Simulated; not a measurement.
# MgO (Fm-3m): Cl_O, q = −1, part 2 of 2

How does the lattice of MgO (Fm-3m) respond to Cl_O at charge −1, and which states lie at the filling edge? The model is a cell of 54 host atoms with 1 O taken out and 1 Cl put in.

Plane-wave PAW DFT, r2SCAN; relaxation and single points of a defect supercell at fixed charge in a uniform background.

So far: The structure; Geometry, r2SCAN.

### Step 3. Single point

Level of this step: plane-wave PAW DFT, r2SCAN; single point of a charged defect supercell on the structure relaxed with r2SCAN; PAW set soft_1.

The relaxed structure is kept and the sampling changed to a 2×2×2 shifted mesh. This run also reports how far each state near the gap is spread.

The sampling is now a 2×2×2 shifted mesh.

The input, qm1.point/input.yaml:

```yaml
crystal:
  checkpoint: "../qm1.relax.run"
  host: checkpoint
total_charge: -1
basis:
  ecutwfc: 500
  xc_grid: 2
hamiltonian:
  xc: r2scan
  pseudopotentials: { kind: paw, paw: { folder: soft_1 } }
kpoints:
  mp_grid: { grid: [2, 2, 2], shift: [0.5, 0.5, 0.5] }
scf:
  occupations: { method: fermi_dirac, width: 0.01 }
  max_iter: 100
output:
  forces: true
  eigenvalues: true
  charged_corrections:
    epsilon: 3.24
    static_epsilon: 10.37
    defect_position: [0.5, 0.5, 0.5]
  eigenstates: { localisation: true }
  populations: true
  band_densities: [{ bands: [v1, v1] }, { bands: [c1, c1] }]
  write_density: true
  write_potential: true
  volumetric_format: npy
checkpoint:
  read: "../qm1.relax.run"
  write: "../qm1.point.run"
  compress: false
  write_wavefunctions: false
  write_every: 100000
```

Started as:

```bash
$ dft run input.yaml --threads 4 --pin off --max-ram 7536MiB --backend cpu --events-out ev --progress --plain --runs-dir out
```

Numbers of over 12 decimals in the logs are rounded to 6 here.

What it wrote:

```text
[...]
crystal.checkpoint: the structure is that of <dir>, a `relax` run, at its step 5: its result, under r2scan at a charge of -1 e; 54 atoms read, 0 with a starting moment; crystal.structure_sha256 for this input is
[...]
Crystal: 54 atoms, lattice volume = 502.776 Å³
Basis set: ecut = 500 eV, 12675 PW (Γ), exchange–correlation on 144×144×144 points (8 copies of the dense FFT grid, shifted against one another)
Bands: 271, of which v1, the nominal top of the filled ones, is band 217 counted from 1 (216 counted from 0)
Symmetry: 1 space group operations
[...]
k-points: 4 of 8 (time reversal used)
[...]
Stability of the state it starts from, as read at its close in the unpolarized treatment: not read negative (Ritz values of 1 − χ₀K, real part plus size of imaginary part, from 0.92 to 1.2, by its mixing steps under no symmetry)
[...]
SCF iter   6: F=-67948.586929 eV  HF=-67948.586928 eV  |F-HF|=4.64e-9  |Δ(HF+E_count)|=   2.12e-7  Δρ=3.13e-6  dr2=2.74e-8  dr2_τ=4.57e-9  ethr=2.30e-11  ⟨swp⟩=13.0  Hψ=7376  notcnv=0
SCF 1 converged in 6 iterations: F = -67948.586929 eV  dr2 = 2.74e-8
[...]
SCF converged after 6 iterations
Free energy (F): -67948.586929 eV
[...]
Internal energy: -67948.586929 eV  (E = F + TS)
E sigma→0 (E₀):  -67948.586929 eV
Fermi energy:    15.330467 eV
[...]
--- Forces (eV/Å), atoms counted from 1 ---
  atom   1  Mg    -0.00035381     0.00016516     0.00314608
  atom   2  O     -0.00085663    -0.00060458     0.00014310
  [... 7 atoms left out ...]
  atom  10  O      0.00657727    -0.00377857    -0.00359654
  [... 5 atoms left out ...]
  atom  16  O     -0.01674714     0.01702829     0.00007079
  [... 9 atoms left out ...]
  atom  26  O     -0.00349170    -0.00386284     0.00746797
  [... 1 atom left out ...]
  atom  28  Cl     0.00015504    -0.00054586     0.00168423
  atom  29  Mg    -0.00525288    -0.00230607     0.01040805
  [... 3 atoms left out ...]
  atom  33  Mg    -0.00216065     0.01139218    -0.00489936
  [... 1 atom left out ...]
  atom  35  Mg    -0.01270781     0.00278737     0.00467487
  [... 9 atoms left out ...]
  atom  45  Mg     0.00984955    -0.00035303    -0.00490892
  [... 1 atom left out ...]
  atom  47  Mg     0.00158521    -0.01191145     0.00109362
  [... 3 atoms left out ...]
  atom  51  Mg     0.00544648     0.00410514    -0.01062602
  [... 3 atoms left out ...]
  max |Σ_I F_I| component: 2.93e-2 eV/Å
--- Charged-cell corrections in eV (Makov–Payne, q = -1.000 e, ε = 3.240 of the electrons, 10.370 with the ions) ---
[...]
E_corr1          = +0.807157  (monopole, q²α_M/2εL)
  F Makov-Payne    = n/a  (the rows are of the electrons' constant alone; dft place-levels tells what screens the charge)
[...]
--- Band table (eV) ---
[...]
[... further k-points left out ...]
--- Löwdin populations: 54 sites ---
  site symbol       q [e]
     0     Mg      8.4538
     1      O      7.4433
  [... 7 atoms left out ...]
     9      O      7.4428
  [... 5 atoms left out ...]
    15      O      7.4427
  [... 9 atoms left out ...]
    25      O      7.4428
  [... 1 atom left out ...]
    27     Cl      7.6730
    28     Mg      8.4725
  [... 3 atoms left out ...]
    32     Mg      8.4724
  [... 1 atom left out ...]
    34     Mg      8.4725
  [... 9 atoms left out ...]
    44     Mg      8.4724
  [... 1 atom left out ...]
    46     Mg      8.4725
  [... 3 atoms left out ...]
    50     Mg      8.4725
  [... 3 atoms left out ...]
  spilling = 0.008760 (of n_electrons = 434.000000)
--- Band densities, each state counted as filled ---
  window                                       electrons  max residual (eV)  cut levels
  bands: [v1, v1]                               2.000000             2.8e-9           0
  bands: [c1, c1]                               2.000000             2.7e-4           0
```

Wall time 60 s (4 threads of Arm Neoverse V2, shared host); peak memory 3.4 GiB.

Under r2SCAN at a 2×2×2 shifted mesh the largest force component on this structure is 0.02 eV/Å.

From eigenstates.tsv, first k-point; energies on the run's zero. The participation number counts the atoms that a state is spread over, of 54; bands count from 0.

| spin | band | energy (eV) | occupation | participation | largest share on | share |
| --- | --- | --- | --- | --- | --- | --- |
| both | 211 | 7.491 | 2.00 | 29.4 | O4 | 0.05 |
| both | 212 | 7.596 | 2.00 | 27.5 | O2 | 0.05 |
| both | 213 | 7.596 | 2.00 | 27.5 | O2 | 0.05 |
| both | 214 | 7.886 | 2.00 | 28.8 | O2 | 0.04 |
| both | 215 | 7.886 | 2.00 | 28.8 | O2 | 0.04 |
| both | 216 | 14.090 | 2.00 | 53.6 | O2 | 0.02 |
| both | 217 | 15.891 | 0.00 | 49.4 | Cl28 | 0.05 |
| both | 218 | 16.339 | 0.00 | 26.2 | Cl28 | 0.14 |
| both | 219 | 16.340 | 0.00 | 26.2 | Cl28 | 0.14 |
| both | 220 | 16.387 | 0.00 | 40.4 | Cl28 | 0.08 |
| both | 221 | 16.756 | 0.00 | 39.0 | Cl28 | 0.07 |

Under r2SCAN at the first k-point of a 2×2×2 shifted mesh, the highest filled state is spread over 54 of 54 atoms, and the lowest empty one, 1.80 eV above it, is spread over 49 of 54 atoms.

Löwdin populations of the atoms near the centre, and their excess over far atoms of the same element, which can also hold differences between inequivalent host sites (the log counts sites from 0):

| atom | distance from the centre (Å) | electrons | excess |
| --- | --- | --- | --- |
| Cl28 | 0.00 | 7.673 | - |
| Mg33 | 2.31 | 8.472 | -0.009 |
| Mg29 | 2.31 | 8.472 | -0.009 |
| Mg35 | 2.31 | 8.472 | -0.009 |
| Mg45 | 2.31 | 8.472 | -0.009 |
| Mg51 | 2.31 | 8.472 | -0.009 |
| Mg47 | 2.32 | 8.472 | -0.009 |
| O10 | 2.97 | 7.443 | -0.004 |

Smooth density of the highest filled band in the ac plane at fractional y = 0.500, through the centre, with atoms of O and Cl within 0.45 Å of it.

Values in units of 1e-2 Å⁻³, 13 rows by 16 columns, each cell a mean:
```
0.2 0.1 0.2 0.4 0.6 0.4 0.1 0.2 0.2 0.4 0.4 0.2 0.2 0.2 0.4 0.4
0.2 0.7 3.3 1.0 0.3 0.4 0.2 2.5 2.3 0.2 0.4 0.2 1.5 2.9 0.5 0.4
0.4 0.3 1.9 1.8 0.2 0.3 0.2 0.9 2.7 0.6 0.3 0.4 0.5 3.0 1.6 0.2
0.5 0.5 0.3 0.2 0.1 0.2 0.2 0.1 0.1 0.1 0.3 0.5 0.4 0.2 0.2 0.2
0.3 0.3 0.3 0.3 0.2 0.1 0.1 0.1 0.1 0.2 0.3 0.3 0.3 0.3 0.4 0.4
0.2 0.5 1.5 0.3 0.2 0.1 0.3 0.7 0.4 0.1 0.2 0.1 0.8 1.3 0.3 0.4
0.3 0.4 3.6 2.3 0.1 0.1 0.1 0.6 0.7 0.4 0.1 0.1 0.7 3.9 1.8 0.1
0.4 0.3 0.3 0.6 0.1 0.2 0.2 0.1 0.4 0.4 0.1 0.2 0.2 0.4 0.5 0.1
0.4 0.3 0.4 0.4 0.4 0.4 0.3 0.2 0.1 0.1 0.1 0.2 0.3 0.3 0.4 0.4
0.3 0.2 0.5 0.3 0.5 0.4 0.1 0.4 0.2 0.2 0.3 0.1 0.3 0.3 0.3 0.6
0.3 0.6 3.9 2.2 0.2 0.4 0.2 2.6 3.0 0.3 0.3 0.2 1.0 3.7 1.1 0.3
0.4 0.3 0.9 1.6 0.2 0.4 0.3 0.5 1.9 0.5 0.3 0.5 0.3 1.5 1.3 0.1
0.4 0.4 0.4 0.3 0.2 0.4 0.4 0.3 0.2 0.2 0.3 0.5 0.5 0.3 0.2 0.2
```
Columns run along a (8.9 Å), rows up along c (8.9 Å). Atoms in or near the plane, at fractional coordinates: O at (0.17, 0.17), O at (0.17, 0.50), O at (0.17, 0.83), O at (0.50, 0.17), Cl at (0.50, 0.50), O at (0.50, 0.83), O at (0.83, 0.17), O at (0.83, 0.50), O at (0.83, 0.83).

Smooth density of the lowest empty band in the ac plane at fractional y = 0.500, through the centre, with atoms of O and Cl within 0.45 Å of it.

Ten steps, logarithmic in the rise over the least value, from '0' (0.001 Å⁻³) to '9' (0.057 Å⁻³), each cell a mean:
```
4311234443212344443223444
3013223442032134430231244
3057852332378613431687323
3159983232279951331699723
3337974133157861342489732
4423551033213430344246512
4443100233321101344421013
4443323344323333444443334
4322233343333344433223444
3113213333345544430231244
3057731223456754320587324
3159962233566764321589713
4327973133577554321279732
4422662134456543332135512
4443111234444433333321113
4444333444433333443333334
4322344443222233332113444
3113224442011123320132244
3157852342366512320577424
3158984232389841321699723
3327985133169960332489731
4422553134315640343246511
4443111244431001344421003
4443333444444334444433334
```
Columns run along a (8.9 Å), rows up along c (8.9 Å). Atoms in or near the plane, at fractional coordinates: O at (0.17, 0.17), O at (0.17, 0.50), O at (0.17, 0.83), O at (0.50, 0.17), Cl at (0.50, 0.50), O at (0.50, 0.83), O at (0.83, 0.17), O at (0.83, 0.50), O at (0.83, 0.83).

Valence density in the ac plane at fractional y = 0.500, through the centre, with atoms of O and Cl within 0.45 Å of it. It is the smooth field of the valence electrons, not physical close to the nuclei.

Ten even steps from '0' (0.1 e/Å³) to '9' (7.3 e/Å³), each cell a mean:
```
0000000000000000000000000
0011000000011000000110000
0025410000145200000353100
0026951000159720000388300
0003762000026730000157410
0000231000001320000012210
0000000000000000000000000
0000000000000000000000000
0000000000000000000000000
0011100000111000000110000
0025410000122110000353100
0026951000121110000398300
0003762000011121000157410
0000221000001221000012210
0000000000000010000000000
0000000000000000000000000
0000000000000000000000000
0011100000011000000110000
0025410000145200000353100
0027951000159720000398300
0003762000026730000157410
0000221000001220000012210
0000000000000000000000000
0000000000000000000000000
```
Columns run along a (8.9 Å), rows up along c (8.9 Å). Atoms in or near the plane, at fractional coordinates: O at (0.17, 0.17), O at (0.17, 0.50), O at (0.17, 0.83), O at (0.50, 0.17), Cl at (0.50, 0.50), O at (0.50, 0.83), O at (0.83, 0.17), O at (0.83, 0.50), O at (0.83, 0.83).

### Step 4. Results

```
charge                                                                 : −1
total moment                                                           : none, the run has no spin polarisation
energy gained in the first finished relaxation of this state as set up : 4.32 eV, from the randomly displaced start
largest displacement from the ideal sites                              : 0.21 Å
neighbours of Cl28                                                     : Mg 2.31, Mg 2.31, Mg 2.31, Mg 2.31, Mg 2.31, Mg 2.31 Å
move of Cl28 off its site                                              : 0.00 Å
highest filled state at the first k-point                              : spread over 54 of 54 atoms
lowest empty state at the first k-point                                : 1.80 eV above it, spread over 49 of 54 atoms
```

In words: At charge −1 the cell relaxes by 4.32 eV from its start (a figure that depends in part on that start) in its first finished relaxation; after the last one (r2SCAN) atoms stand up to 0.21 Å from the ideal sites; at the first k-point the highest filled state is spread over 54 of 54 atoms and the lowest empty one lies 1.80 eV above it. The energy fell by 4.317 eV from the randomly displaced start; against the sites as typed, Mg35 ends farthest off, by 0.21 Å, once the mean shift is taken out. What this leaves open: the images are only 8.9 Å apart; r2SCAN makes the gap too small and tends to spread out bound carriers.

[Logs are printed without paths, hosts, clocks, repeated set-up lines and the standing remarks that a program may print on its own settings, such as how far it seeks lower states.]

[Hosts, paths, dates, database ids (printed as entryN), source tags and the programs' standing remarks are cut or masked in the printed files.]

[A defect's name tells the site on which it was built; relaxed atoms can leave that site.]

[For some hosts the program warned that the k-mesh of the response run may be too coarse for force constants and the static dielectric constant; such warnings are not shown here.]
